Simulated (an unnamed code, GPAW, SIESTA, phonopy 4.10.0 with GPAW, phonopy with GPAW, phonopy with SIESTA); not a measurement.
**SrTiO3 (Tausonite): zone-centre modes from displaced atoms**

Wanted: relaxed cell and Γ modes of SrTiO3 (Tausonite), from more than one program.

Program: GPAW 26.7.0. Level of theory: DFT LDA, scalar-relativistic, plane waves, GPAW PAW setups (first level). Results are calculated unless marked as measured.

**1. Set-up**

It takes space group Pm-3m (No. 221, cubic). The conventional cell has a = 3.905 Å, b = 3.905 Å, c = 3.905 Å, α = 90.00°, β = 90.00°, γ = 90.00°. Sr has 12 O at 2.76 Å nearest. Nearest to Ti lie 6 O at 1.95 Å. O has 2 Ti at 1.95 Å and 4 Sr at 2.76 Å nearest. Farther neighbours and most contacts between anions are not listed.

**2. A probe with smearing**

A cheap run with smearing and empty bands tells whether the crystal has a gap, which sets the smearing width and the k meshes later on.

This step: DFT LDA, scalar-relativistic, plane waves, PAW (unnamed code).

The input, input.yaml:

```yaml
crystal:
  lattice:
    - [3.90528, 0.0, 0.0]
    - [0.0, 3.90528, 0.0]
    - [0.0, 0.0, 3.90528]
  atoms:
    - { symbol: Sr, position: [0.5, 0.5, 0.5] }
    - { symbol: Ti, position: [0.0, 0.0, 0.0] }
    - { symbol: O, position: [0.5, 0.0, 0.0] }
    - { symbol: O, position: [0.0, 0.5, 0.0] }
    - { symbol: O, position: [0.0, 0.0, 0.5] }
kpoints:
  mp_grid: { grid: [6, 6, 6] }
hamiltonian:
  xc: lda
scf:
  occupations: { method: gaussian, width: 0.1 }
output:
  forces: true
  stress: true
  eigenvalues: true
```

On the command line:

```bash
dft run input.yaml --threads 4 --pin off --max-ram 9216MiB --backend cpu --events-out ev --progress --plain --runs-dir out
```

Numbers of over 12 decimals in the logs are rounded to 6 here.

The log of the run:

```text
Engine: dft, x86_64-unknown-linux-gnu
Pseudopotentials: kind: paw
Pseudopotential: Sr, paw, valence charge 10, recommended cutoff 420 eV (normal), Sr.paw
Pseudopotential: Ti, paw, valence charge 12, recommended cutoff 420 eV (normal), Ti.paw
Pseudopotential: O, paw, valence charge 6, recommended cutoff 420 eV (normal), O.paw
Functional definition: SPW92
  exchange = slater_x
  correlation = pw_c
Crystal: 5 atoms, lattice volume = 59.560 Å³
Basis set: ecut = 420 eV, 1189 PW (Γ)
Bands: 25, of which v1, the nominal top of the filled ones, is band 20 counted from 1 (19 counted from 0)
Symmetry: 48 space group operations
Space group: Pm-3m (ITA 221), of the structure as read, at distance tolerance 3.9e-5 Å
k-points: 20 of 216
Non-local potential: Sr, projectors of the file, l = 0: 3, l = 1: 2, l = 2: 2
Non-local potential: Ti, projectors of the file, l = 0: 3, l = 1: 2, l = 2: 3, l = 3: 1
[...]
--- Forces (eV/Å), atoms counted from 1 ---
  atom   1  Sr    -0.00000000    -0.00000000     0.00000000
  atom   2  Ti    -0.00000000    -0.00000000    -0.00000000
  atom   3  O      0.00000000    -0.00000000     0.00000000
  atom   4  O      0.00000000    -0.00000000     0.00000000
  atom   5  O      0.00000000    -0.00000000     0.00000000
  max |Σ_I F_I| component: 1.45e-29 eV/Å
--- Stress (GPa, compression-positive) ---
       -7.318684       0.000000      -0.000000
        0.000000      -7.318684       0.000000
        0.000000       0.000000      -7.318684
  P = ⅓ Tr σ = -7.3187 GPa (-73.187 kbar)
--- Band table (eV; the first three rows and the last of 20) ---
  k-point 0: bands = [... 16 lower, 8.4147, 9.2557, 9.2557, 9.2557, 11.3867, 11.3867, 11.3867, 13.9759, ... 1 higher]
  k-point 1: bands = [... 16 lower, 8.1763, 8.4905, 9.1028, 9.1028, 11.4283, 11.9800, 11.9800, 13.9847, ... 1 higher]
  k-point 2: bands = [... 16 lower, 7.4815, 7.7605, 8.9360, 8.9360, 11.5147, 12.9351, 12.9351, 13.9933, ... 1 higher]
  k-point 19: bands = [... 16 lower, 5.8360, 9.6051, 9.6051, 9.6051, 14.0572, 14.0572, 14.0572, 16.4920, ... 1 higher]
[key lines of the parts left out:]
SCF converged after 6 iterations
Free energy (F): -7569.370020 eV
Fermi energy:    10.495977 eV
```

It took 0.55 s on 4 threads of Intel Xeon Platinum 8488C (Sapphire Rapids), shared host; peak memory 0.41 GiB.

Worked out from the results:

```yaml
pressure: -7.319 GPa
gap_on_the_k_mesh: 1.782 eV
volume_per_atom: 11.91 Å³
```

A gap of 1.8 eV opens on this mesh, so the crystal is taken as an insulator; the start stands at -7.3 GPa.

**3. The level's own cell, GPAW LDA**

A level has its own equilibrium cell, which is sought here; levels that aren't relaxed below take the first one's cell. Plane waves don't move with the atoms and converge with the cutoff; the PAW setups add fixed atomic parts.

This step: DFT LDA, scalar-relativistic, plane waves, GPAW PAW setups (GPAW 26.7.0).

The input, relax.py:

```python
import os
import numpy as np
from ase.io import read, write
from gpaw import GPAW, PW, FermiDirac
from ase.constraints import FixSymmetry
from ase.optimize import BFGS
from ase.filters import FrechetCellFilter

def calculator(label):
    return GPAW(mode=PW(850), xc='LDA', kpts={'size': (6, 6, 6), 'gamma': True}, occupations=FermiDirac(0.01),
                convergence={'forces': 1e-4, 'density': 1e-7}, maxiter=200, txt=label + '.txt')

atoms = read('POSCAR')
atoms.set_constraint(FixSymmetry(atoms, symprec=1e-3))
atoms.calc = calculator('relax')
opt = BFGS(FrechetCellFilter(atoms), trajectory='relax.traj')
if not opt.run(fmax=0.002, steps=80):
    raise RuntimeError('relaxation not converged')
print('cell', atoms.cell.cellpar().round(4), 'volume per atom', round(atoms.get_volume() / len(atoms), 4))
```

The input, POSCAR:

```
Sr Ti O 
 1.0000000000000000
     3.9052799999999999    0.0000000000000000    0.0000000000000000
     0.0000000000000000    3.9052799999999999    0.0000000000000000
     0.0000000000000000    0.0000000000000000    3.9052799999999999
 Sr  Ti  O  
   1   1   3
Direct
  0.5000000000000000  0.5000000000000000  0.5000000000000000
  0.0000000000000000  0.0000000000000000  0.0000000000000000
  0.5000000000000000  0.0000000000000000  0.0000000000000000
  0.0000000000000000  0.5000000000000000  0.0000000000000000
  0.0000000000000000  0.0000000000000000  0.5000000000000000
```

On the command line:

```bash
mpirun -n 4 gpaw python relax.py
```

The log of the run:

```text
[clock times left out]
Step          Energy          fmax
BFGS:    0      -43.834410        0.463166
BFGS:    1      -43.842933        0.409931
BFGS:    2      -43.872175        0.017613
BFGS:    3      -43.872285        0.000611
cell [ 3.8622  3.8622  3.8622 90.     90.     90.    ] volume per atom 11.5221
cell [ 3.8622  3.8622  3.8622 90.     90.     90.    ] volume per atom 11.5221
cell [ 3.8622  3.8622  3.8622 90.     90.     90.    ] volume per atom 11.5221
cell [ 3.8622  3.8622  3.8622 90.     90.     90.    ] volume per atom 11.5221
```

Step by step:

| step | energy less that of the first step (eV) | volume (Å³) |
| --- | --- | --- |
| 1 | 0.0000 | 59.56 |
| 2 | -0.0085 | 59.32 |
| 3 | -0.0378 | 57.54 |
| 4 | -0.0379 | 57.61 |

```
conventional cell, symmetrised  before  after  change
                         a (Å)   3.905  3.862  -1.1 %
                         b (Å)   3.905  3.862  -1.1 %
                         c (Å)   3.905  3.862  -1.1 %
              volume (Å³/atom)   11.91  11.52  -3.3 %
```

Final coordinates:

```
Sr Ti O
1.0
     3.86219    0.00000    0.00000
     0.00000    3.86219    0.00000
     0.00000    0.00000    3.86219
Sr Ti O
1 1 3
Direct
  0.50000 0.50000 0.50000
  0.00000 0.00000 0.00000
  0.50000 0.00000 0.00000
  0.00000 0.50000 0.00000
  0.00000 0.00000 0.50000
```

Numbers from this step:

```yaml
volume_per_atom: 11.52 Å³
```

The cutoff is raised for this step, since the stress converges more slowly than the forces and a low one would shrink the cell.

**4. Forces on displaced atoms, GPAW LDA (own cell)**

At the zone centre all cells move alike, so single atoms of the unit cell are moved, by 0.02 Å along the few directions that symmetry leaves unlike.

The input, forces.py:

```python
import os
import numpy as np
from ase.io import read, write
from gpaw import GPAW, PW, FermiDirac
from glob import glob
from ase.parallel import parprint, world

def calculator(label):
    return GPAW(mode=PW(600), xc='LDA', kpts={'size': (6, 6, 6), 'gamma': True}, occupations=FermiDirac(0.01),
                convergence={'forces': 1e-4, 'density': 1e-7}, maxiter=200, txt=label + '.txt')

forces = []
for name in sorted(glob('POSCAR-*')):
    atoms = read(name, format='vasp')
    atoms.calc = calculator(name.replace('POSCAR', 'disp'))
    forces.append(atoms.get_forces())
    parprint(name, 'energy', round(atoms.get_potential_energy(), 6), 'eV  largest force', round(float(abs(forces[-1]).max()), 5), 'eV/A', flush=True)
if world.rank == 0:
    np.save('forces.npy', np.array(forces))
```

The input, POSCAR:

```
Sr Ti O 
 1.0000000000000000
     3.8621950000000007    0.0000000000000000    0.0000000000000000
     0.0000000000000000    3.8621950000000007    0.0000000000000000
     0.0000000000000000    0.0000000000000000    3.8621950000000007
 Sr  Ti  O  
   1   1   3
Direct
  0.4999999999999999  0.4999999999999999  0.4999999999999999
  0.0000000000000000  0.0000000000000000  0.0000000000000000
  0.4999999999999999  0.0000000000000000  0.0000000000000000
  0.0000000000000000  0.4999999999999999  0.0000000000000000
  0.0000000000000000  0.0000000000000000  0.4999999999999999
```

The input, displace.py:

```python
import phonopy
from phonopy.interface.calculator import read_crystal_structure, write_supercells_with_displacements

cell, info = read_crystal_structure('POSCAR', interface_mode='vasp')
ph = phonopy.Phonopy(cell, supercell_matrix=[1, 1, 1], primitive_matrix='P')
ph.generate_displacements(distance=0.02)
write_supercells_with_displacements('vasp', ph.supercell, ph.supercells_with_displacements)
ph.save('phonopy_disp.yaml')
print(len(ph.supercells_with_displacements), 'displaced supercells of', len(ph.supercell), 'atoms')
```

On the command line:

```bash
python displace.py
mpirun -n 4 gpaw python forces.py
```

The log of the run:

```text
POSCAR-001 energy -43.579281 eV  largest force 0.07787 eV/A
POSCAR-002 energy -43.579488 eV  largest force 0.06441 eV/A
POSCAR-003 energy -43.578338 eV  largest force 0.18746 eV/A
```

Numbers from this step:

```
net force left over, by displaced cell : 0, 2.00e-5, 1.00e-4 eV/Å
```

The largest force components lie between 0.064 and 0.19 eV/Å. The forces are taken at 600 eV, well under the cutoff of the relaxation, so they carry a larger basis error.

**5. From forces to phonons, GPAW LDA (own cell)**

Forces over shifts give the constants, symmetry fills in the rest, and the drift of the forces is removed so that the acoustic modes vanish at Γ.

The input, phonons.py:

```python
import numpy as np
import phonopy

ph = phonopy.load('phonopy_disp.yaml', produce_fc=False, is_nac=False)
f = np.load('forces.npy')
ph.forces = f - f.mean(axis=1, keepdims=True)
ph.produce_force_constants()
ph.symmetrize_force_constants()
ph.run_qpoints([[0, 0, 0]])
print('THz', np.round(ph.qpoints.frequencies[0], 3))
ph.set_irreps([0, 0, 0], degeneracy_tolerance=0.05)
ph.show_irreps()
```

On the command line:

```bash
python phonons.py
```

The log of the run:

```text
THz [-0.     0.     0.     0.148  0.148  0.148  5.053  5.053  5.053  6.805
  6.805  6.805 16.666 16.666 16.666]

-------------------------------
  Irreducible representations
-------------------------------
q-point: [0. 0. 0.]
Point group: m-3m
Point group at q-point: m-3m

Original rotation matrices:

     1         2         3         4         5         6
 --------  --------  --------  --------  --------  --------
  1  0  0  -1  0  0   0 -1  0   0  1  0  -1  0  0   1  0  0
  0  1  0   0 -1  0   1  0  0  -1  0  0   0 -1  0   0  1  0
  0  0  1   0  0 -1   0  0  1   0  0 -1   0  0  1   0  0 -1

     7         8         9        10        11        12
 --------  --------  --------  --------  --------  --------
  0  1  0   0 -1  0   1  0  0  -1  0  0   0 -1  0   0  1  0
 -1  0  0   1  0  0   0 -1  0   0  1  0  -1  0  0   1  0  0
  0  0  1   0  0 -1   0  0 -1   0  0  1   0  0 -1   0  0  1

    13        14        15        16        17        18
 --------  --------  --------  --------  --------  --------
 -1  0  0   1  0  0   0  1  0   0 -1  0   0  0  1   0  0 -1
  0  1  0   0 -1  0   1  0  0  -1  0  0   1  0  0  -1  0  0
  0  0 -1   0  0  1   0  0 -1   0  0  1   0  1  0   0 -1  0

    19        20        21        22        23        24
 --------  --------  --------  --------  --------  --------
  0  0  1   0  0 -1   0  0  1   0  0 -1   0  0  1   0  0 -1
  0 -1  0   0  1  0  -1  0  0   1  0  0   0  1  0   0 -1  0
  1  0  0  -1  0  0   0 -1  0   0  1  0  -1  0  0   1  0  0

    25        26        27        28        29        30
 --------  --------  --------  --------  --------  --------
  0  0 -1   0  0  1   0  0 -1   0  0  1   0  0 -1   0  0  1
  1  0  0  -1  0  0   0 -1  0   0  1  0  -1  0  0   1  0  0
  0 -1  0   0  1  0  -1  0  0   1  0  0   0  1  0   0 -1  0

    31        32        33        34        35        36
 --------  --------  --------  --------  --------  --------
  0  0 -1   0  0  1   0  1  0   0 -1  0   1  0  0  -1  0  0
[...]
37        38        39        40        41        42
 --------  --------  --------  --------  --------  --------
[...]
43        44        45        46        47        48
 --------  --------  --------  --------  --------  --------
[...]
Transformation matrix:

 1.000  0.000  0.000
 0.000  1.000  0.000
 0.000  0.000  1.000

Rotation matrices after transformation matrix:

     E         i        C4        S4       C4^2       sgh
 --------  --------  --------  --------  --------  --------
[...]
C4        S4       C4^2       sgh       C2        sgd
 --------  --------  --------  --------  --------  --------
[...]
C4^2       sgh       C2        sgd       C3        S6
 --------  --------  --------  --------  --------  --------
[...]
C2        sgd       C3        S6        C4        S4
 --------  --------  --------  --------  --------  --------
[...]
C3        S6        C2        sgd       C3        S6
 --------  --------  --------  --------  --------  --------
[...]
C4        S4        C3        S6        C4        S4
 --------  --------  --------  --------  --------  --------
[...]
0  1  0   0 -1  0   0  0  1   0  0 -1   0  0  1   0  0 -1
  1  0  0  -1  0  0   1  0  0  -1  0  0   0 -1  0   0  1  0

    C3        S6        C2        sgd       C3        S6
 --------  --------  --------  --------  --------  --------
  0 -1  0   0  1  0  -1  0  0   1  0  0   0 -1  0   0  1  0
  0  0  1   0  0 -1   0  0  1   0  0 -1   0  0 -1   0  0  1
 -1  0  0   1  0  0   0  1  0   0 -1  0   1  0  0  -1  0  0

    C2        sgd       C3        S6        C4        S4
 --------  --------  --------  --------  --------  --------
 -1  0  0   1  0  0   0  1  0   0 -1  0   1  0  0  -1  0  0
  0  0 -1   0  0  1   0  0 -1   0  0  1   0  0 -1   0  0  1
  0 -1  0   0  1  0  -1  0  0   1  0  0   0  1  0   0 -1  0

Character table:

  1 (  -0.000): T1u
    ( 3,   0.0) ( 3, 180.0) ( 1,   0.0) ( 1, 180.0) ( 1, 180.0) ( 1,   0.0)
    ( 1,   0.0) ( 1, 180.0) ( 1, 180.0) ( 1,   0.0) ( 1, 180.0) ( 1,   0.0)
    ( 1, 180.0) ( 1,   0.0) ( 1, 180.0) ( 1,   0.0) ( 0,   0.0) ( 0,   0.0)
    ( 1, 180.0) ( 1,   0.0) ( 0,   0.0) ( 0,   0.0) ( 1,   0.0) ( 1, 180.0)
    ( 0,   0.0) ( 0,   0.0) ( 1, 180.0) ( 1,   0.0) ( 0,   0.0) ( 0,   0.0)
    ( 1,   0.0) ( 1, 180.0) ( 0,   0.0) ( 0,   0.0) ( 1,   0.0) ( 1, 180.0)
    ( 0,   0.0) ( 0,   0.0) ( 1, 180.0) ( 1,   0.0) ( 0,   0.0) ( 0,   0.0)
    ( 1, 180.0) ( 1,   0.0) ( 0,   0.0) ( 0,   0.0) ( 1,   0.0) ( 1, 180.0)

  4 (   0.148): T1u
    ( 3,   0.0) ( 3, 180.0) ( 1,   0.0) ( 1, 180.0) ( 1, 180.0) ( 1,   0.0)
    ( 1,   0.0) ( 1, 180.0) ( 1, 180.0) ( 1,   0.0) ( 1, 180.0) ( 1,   0.0)
    ( 1, 180.0) ( 1,   0.0) ( 1, 180.0) ( 1,   0.0) ( 0,   0.0) ( 0,   0.0)
    ( 1, 180.0) ( 1,   0.0) ( 0,   0.0) ( 0,   0.0) ( 1,   0.0) ( 1, 180.0)
    ( 0,   0.0) ( 0,   0.0) ( 1, 180.0) ( 1,   0.0) ( 0,   0.0) ( 0,   0.0)
    ( 1,   0.0) ( 1, 180.0) ( 0,   0.0) ( 0,   0.0) ( 1,   0.0) ( 1, 180.0)
    ( 0,   0.0) ( 0,   0.0) ( 1, 180.0) ( 1,   0.0) ( 0,   0.0) ( 0,   0.0)
    ( 1, 180.0) ( 1,   0.0) ( 0,   0.0) ( 0,   0.0) ( 1,   0.0) ( 1, 180.0)

  7 (   5.053): T1u
[...]
10 (   6.805): T2u
[...]
13 (  16.666): T1u
    ( 3,   0.0) ( 3, 180.0) ( 1,   0.0) ( 1, 180.0) ( 1, 180.0) ( 1,   0.0)
    ( 1,   0.0) ( 1, 180.0) ( 1, 180.0) ( 1,   0.0) ( 1, 180.0) ( 1,   0.0)
    ( 1, 180.0) ( 1,   0.0) ( 1, 180.0) ( 1,   0.0) ( 0,   0.0) ( 0,   0.0)
    ( 1, 180.0) ( 1,   0.0) ( 0,   0.0) ( 0,   0.0) ( 1,   0.0) ( 1, 180.0)
    ( 0,   0.0) ( 0,   0.0) ( 1, 180.0) ( 1,   0.0) ( 0,   0.0) ( 0,   0.0)
    ( 1,   0.0) ( 1, 180.0) ( 0,   0.0) ( 0,   0.0) ( 1,   0.0) ( 1, 180.0)
    ( 0,   0.0) ( 0,   0.0) ( 1, 180.0) ( 1,   0.0) ( 0,   0.0) ( 0,   0.0)
    ( 1, 180.0) ( 1,   0.0) ( 0,   0.0) ( 0,   0.0) ( 1,   0.0) ( 1, 180.0)
```

Worked out from the results:

- highest optical zone-centre mode (no LO-TO term): 555.9 cm⁻¹
- lowest optical zone-centre mode: 4.94 cm⁻¹

No LO-TO term; unit eigenvectors of the mass-weighted matrix. The modes at Γ (shares of kinetic energy by element, %):

```csv
mode,frequency (cm⁻¹),symmetry,Sr %,Ti %,O %
1,0.0,T1u,48,26,26
2,0.0,T1u,48,26,26
3,0.0,T1u,48,26,26
4,4.9,T1u,11,17,73
5,4.9,T1u,11,17,73
6,4.9,T1u,11,17,73
7,168.6,T1u,42,57,1
8,168.6,T1u,42,57,1
9,168.6,T1u,42,57,1
10,227.0,T2u,0,0,100
11,227.0,T2u,0,0,100
12,227.0,T2u,0,0,100
13,555.9,T1u,0,0,100
14,555.9,T1u,0,0,100
15,555.9,T1u,0,0,100
```

Displacements in mode 7 (168.6 cm⁻¹), the largest set to 1:
```
Sr1 -0.14 -0.36 -0.63
Ti2  0.22  0.56  1.00
O3   0.03  0.09  0.16
O4   0.04  0.08  0.16
O5   0.04  0.09  0.15
```

Displacements in mode 12 (227.0 cm⁻¹), the largest set to 1:
```
Sr1  0.00  0.00  0.00
Ti2  0.00  0.00  0.00
O3   0.00 -1.00 -0.31
O4  -0.23  0.00  0.31
O5   0.23  1.00  0.00
```

The lowest optical mode at Γ lies at 5 cm⁻¹.

**6. Relaxing the cell, SIESTA LDA DZP**

A level has its own equilibrium cell, which is sought here; levels that aren't relaxed below take the first one's cell. Strictly confined atomic orbitals (DZP) keep the basis small; forces then carry an error of the basis and a ripple from the real-space grid.

This step: DFT LDA, numerical atomic orbitals (DZP), PseudoDojo norm-conserving pseudopotentials converted to PSML (SIESTA 5.4.2).

The input, relax.py:

```python
import os
import numpy as np
from ase.io import read, write
from ase.units import Rydberg
from ase.calculators.siesta import Siesta
from ase.calculators.siesta.parameters import Species
from ase.constraints import FixSymmetry
from ase.optimize import BFGS
from ase.filters import FrechetCellFilter

def calculator(label):
    return Siesta(label='siesta', directory=label, command='mpirun -n 4 siesta < PREFIX.fdf > PREFIX.out', xc='PW92', basis_set='DZP',
                  energy_shift=0.005 * Rydberg, mesh_cutoff=800 * Rydberg, spin='non-polarized', pseudo_path=os.path.abspath('pseudo'), symlink_pseudos=True,
                  species=[Species(symbol=e, basis_set='DZP', pseudopotential=e + '.psml') for e in ['Sr', 'Ti', 'O']],
                  fdf_arguments={'kgrid.MonkhorstPack': ['6 0 0 0.0', '0 6 0 0.0', '0 0 6 0.0'], 'SCF.DM.Tolerance': 1e-6, 'MaxSCFIterations': 200, 'SCF.MustConverge': True,
                                 'ElectronicTemperature': '0.01 eV', 'SCF.Mixer.Weight': 0.2, 'SCF.Mixer.History': 8, 'Diag.ParallelOverK': True,
                                 'Grid.CellSampling': ['0.5 0.5 0.0', '0.5 0.0 0.5', '0.0 0.5 0.5']})

atoms = read('POSCAR')
atoms.set_constraint(FixSymmetry(atoms, symprec=1e-3))
atoms.calc = calculator('relax')
opt = BFGS(FrechetCellFilter(atoms), trajectory='relax.traj')
if not opt.run(fmax=0.002, steps=80):
    raise RuntimeError('relaxation not converged')
print('cell', atoms.cell.cellpar().round(4), 'volume per atom', round(atoms.get_volume() / len(atoms), 4))
```

POSCAR is that of step 4.

On the command line:

```bash
python relax.py
```

The log of the run:

```text
[clock times left out]
Step          Energy          fmax
BFGS:    0    -3902.450069        0.151118
BFGS:    1    -3902.450979        0.131203
BFGS:    2    -3902.453949        0.010895
BFGS:    3    -3902.453969        0.000978
cell [ 3.8759  3.8759  3.8759 90.     90.     90.    ] volume per atom 11.6449
```

Hardware: 4 MPI ranks.

Step by step:

| step | energy less that of the first step (eV) | volume (Å³) |
| --- | --- | --- |
| 1 | 0.0000 | 57.61 |
| 2 | -0.0009 | 57.69 |
| 3 | -0.0039 | 58.18 |
| 4 | -0.0039 | 58.22 |

| conventional cell, symmetrised | before | after | change |
| --- | --- | --- | --- |
| a (Å) | 3.862 | 3.876 | +0.4 % |
| b (Å) | 3.862 | 3.876 | +0.4 % |
| c (Å) | 3.862 | 3.876 | +0.4 % |
| volume (Å³/atom) | 11.52 | 11.64 | +1.1 % |

The relaxed structure:

```xyz
5
Lattice="3.8759 0.0000 0.0000 0.0000 3.8759 0.0000 0.0000 0.0000 3.8759" Properties=species:S:1:pos:R:3 pbc="T T T"
Sr    1.9379    1.9379    1.9379
Ti    0.0000    0.0000    0.0000
O     1.9379    0.0000    0.0000
O     0.0000    1.9379    0.0000
O     0.0000    0.0000    1.9379
```

Numbers from this step:

| Item | Value |
| --- | --- |
| volume per atom | 11.64 Å³ |

Its volume is 1.1 % above that of the first level.

(Continued in part 2 of 2.)

[Host names and launcher messages were left out of these logs when they were recorded.]

[Logs are printed without paths, hosts, clocks, repeated set-up lines and the standing remarks that a program may print on its own settings, such as how far it seeks lower states.]

[Hosts, paths, dates, database ids (printed as entryN), source tags and the programs' standing remarks are cut or masked in the printed files.]
